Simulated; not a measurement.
# Computing U for Eu in EuAsPt

Wanted: U for Eu in EuAsPt without fitting to experiment.

Method: functionals named at each step; plane waves, collinear spin, no spin–orbit coupling.

This is a report of a sequence of runs, with most program output left out.

### Step 1. The structure

The structure is tetragonal, space group I4_1md (No. 109). The conventional cell has a = 4.232 Å, b = 4.232 Å, c = 14.946 Å, α = 90.00°, β = 90.00°, γ = 90.00°. Eu has 6 As at 3.23 to 3.28 Å and 6 Pt at 3.24 to 3.27 Å nearest. Nearest to As lie 3 Pt at 2.46 to 2.47 Å and 6 Eu at 3.23 to 3.28 Å. Pt has 3 As at 2.46 to 2.47 Å and 6 Eu at 3.24 to 3.27 Å nearest. Farther neighbours are not listed.

The cell comes from a database of computed structures, and need not be the one that the compound takes in experiment.

### Step 2. Choosing the state

The response depends on the magnetic state, so a state is chosen first, with a typed U.

One start converged, under PBE with U = 6.12 eV on Eu f.

Input file input.yaml:

```yaml
crystal:
  lattice:
    - [-2.115813156, 2.115813156, 7.473205003]
    - [2.115813156, -2.115813156, 7.473205003]
    - [2.115813156, 2.115813156, -7.473205003]
  atoms:
    - { symbol: Eu, position: [0.74953758, 0.74953758, 0.0], spin: 7.0 }
    - { symbol: Eu, position: [0.49953758, 0.99953758, 0.5], spin: 7.0 }
    - { symbol: As, position: [0.33150603, 0.33150603, 0.0] }
    - { symbol: As, position: [0.08150603, 0.58150603, 0.5] }
    - { symbol: Pt, position: [0.91603045, 0.41603045, 0.5] }
    - { symbol: Pt, position: [0.16603045, 0.16603045, 0.0] }
magnetization:
  spin_polarized: true
kpoints:
  mp_grid: { grid: [13, 13, 13] }
hamiltonian:
  xc: pbe
  hubbard: { sites: [{ species: Eu, l: f, u_eff: 6.12 }] }
scf:
  occupations: { method: fermi_dirac, width: 0.1 }
output:
  eigenvalues: true
```

On the command line:

```
$ dft run input.yaml --threads 4 --pin off --max-ram 9216MiB --backend cpu --events-out ev --progress --plain --runs-dir out
```

Wall time 4.1 min (4 threads of Arm Neoverse V2, shared host); peak memory 3.4 GiB.

Spin moment in the sphere by atom:

```
atom  spin moment in the sphere (μB)
 Eu1                            6.90
 Eu2                            6.90
 As3                           -0.03
 As4                           -0.03
 Pt5                           -0.04
 Pt6                           -0.04
```

### Step 3. PBE

A run without U, to see what the plain functional makes of this start.

input.yaml: that of step 2 with these lines changed.

```diff
@@ -6,4 +6,4 @@
   atoms:
-    - { symbol: Eu, position: [0.74953758, 0.74953758, 0.0], spin: 7.0 }
-    - { symbol: Eu, position: [0.49953758, 0.99953758, 0.5], spin: 7.0 }
+    - { symbol: Eu, position: [0.74953758, 0.74953758, 0.0], spin: 7.6 }
+    - { symbol: Eu, position: [0.49953758, 0.99953758, 0.5], spin: 7.6 }
     - { symbol: As, position: [0.33150603, 0.33150603, 0.0] }
@@ -15,6 +15,5 @@
 kpoints:
-  mp_grid: { grid: [13, 13, 13] }
+  mp_grid: { grid: [14, 14, 14] }
 hamiltonian:
   xc: pbe
-  hubbard: { sites: [{ species: Eu, l: f, u_eff: 6.12 }] }
 scf:
```

Elapsed: 3.2 min, on 4 threads; peak memory 2.8 GiB; 12 min of CPU time.

This step gave:

| Item | Value |
| --- | --- |
| magnetization | 13.46 μB |
| final state | ferromagnetic |
| largest moment | 6.655 μB |

### Step 4. PBE, one cell

The cheapest recipe shifts the site in the one cell.

input.yaml: that of step 3 with these lines changed.

```diff
@@ -15,5 +15,6 @@
 kpoints:
-  mp_grid: { grid: [14, 14, 14] }
+  mp_grid: { grid: [9, 9, 9] }
 hamiltonian:
   xc: pbe
+  hubbard: { sites: [{ species: Eu, l: f, u_eff: linear-response }] }
 scf:
```

Run time: 4.8 min. Hardware: 4 threads; peak memory 2.3 GiB.

Bare and screened response, and U:

```
           site  electrons  χ₀ (1/eV)  χ (1/eV)  U (eV)
Eu1 and 1 alike      6.725     -1.237   -0.1415    6.21
```

For Eu1 the on-site elements alone give 1/χ₀ − 1/χ = 6.26 eV, the inverses of the full matrices 6.06 eV, and the program reports 6.21 eV, after an interpolation towards a dense mesh that it makes on unshifted meshes and on single cells of several shells. The state, moments and gap printed next belong to the closing SCF at this U.

Read from the output:

* magnetization: 13.98 μB
* final state: ferromagnetic
* largest moment: 6.897 μB

U on Eu is 6.21 eV. All images of the site are shifted together here, so the value is not converged.

### Step 5. PBE, q-mesh 2×2×2

A mesh of wavevectors stands for a supercell in which the shifted site is farther from its images.

input.yaml: that of step 4 with these lines changed.

```diff
@@ -15,6 +15,8 @@
 kpoints:
-  mp_grid: { grid: [9, 9, 9] }
+  mp_grid: { grid: [10, 10, 10] }
 hamiltonian:
   xc: pbe
-  hubbard: { sites: [{ species: Eu, l: f, u_eff: linear-response }] }
+  hubbard:
+    sites: [{ species: Eu, l: f, u_eff: linear-response }]
+    lr: { qmesh: [2, 2, 2] }
 scf:
```

It took 14 min on 4 threads; peak memory 6.3 GiB.

The run was stopped unfinished when the time set aside for it ran out, so what it printed is not taken as a result.

### Step 6. PBE, one cell

This input is changed on purpose, to see how the response run answers a poor choice.

input.yaml: that of step 5 with these lines changed.

```diff
@@ -15,3 +15,3 @@
 kpoints:
-  mp_grid: { grid: [10, 10, 10] }
+  mp_grid: { grid: [13, 13, 13] }
 hamiltonian:
@@ -20,5 +20,6 @@
     sites: [{ species: Eu, l: f, u_eff: linear-response }]
-    lr: { qmesh: [2, 2, 2] }
+    lr: { d_alpha: 2.0 }
 scf:
   occupations: { method: fermi_dirac, width: 0.1 }
+  max_iter: 100
 output:
```

It took 9.7 min on 4 threads; peak memory 5.3 GiB.

The run was stopped unfinished when the time set aside for it ran out, so what it printed is not taken as a result. The fault in the input: a perturbation far outside the linear range.

### Step 7. All values together

4 further runs (PBE, shifted q-mesh 2×2×2, PBE, one cell, self-consistent, PBE, q-mesh 2×2×2, atomic projectors and PBE, q-mesh 2×2×2, all-electron-atomic projectors) did not converge, ran out of time or were refused, and are not shown.

```
          run    k-mesh  state of the response  U(Eu) (eV)  largest moment at that U (μB)  CPU time
          PBE  14×14×14                      -           0                           6.66    12 min
PBE, one cell     9×9×9           chosen order        6.21                           6.90    19 min
```

### Step 8. Summary of results

```json
{"U(Eu)": "6.21 eV"}
```

In words: Linear response puts U for Eu in EuAsPt at 6.2 eV (PBE, one cell); no second recipe is at hand, so this account does not test its convergence. On one cell a shifted site acts on its own images, and only a mesh of wavevectors or a supercell can show how far that value is converged. The magnetic states on which the responses were measured: chosen order; 1 start finished among the 2 run to choose the order.

[Logs and program files are shortened in this print: banners, set-up blocks, solver, clock and traceback lines can be left out without a mark of their own.]

[Logs are printed without paths, hosts, clocks, repeated set-up lines and the standing remarks that a program may print on its own settings, such as how far it seeks lower states.]

[Hosts, paths, dates, database ids (printed as entryN), source tags and the programs' standing remarks are cut or masked in the printed files.]

[Where a cell is said to come from a database of computed structures, the database is the Materials Project.]
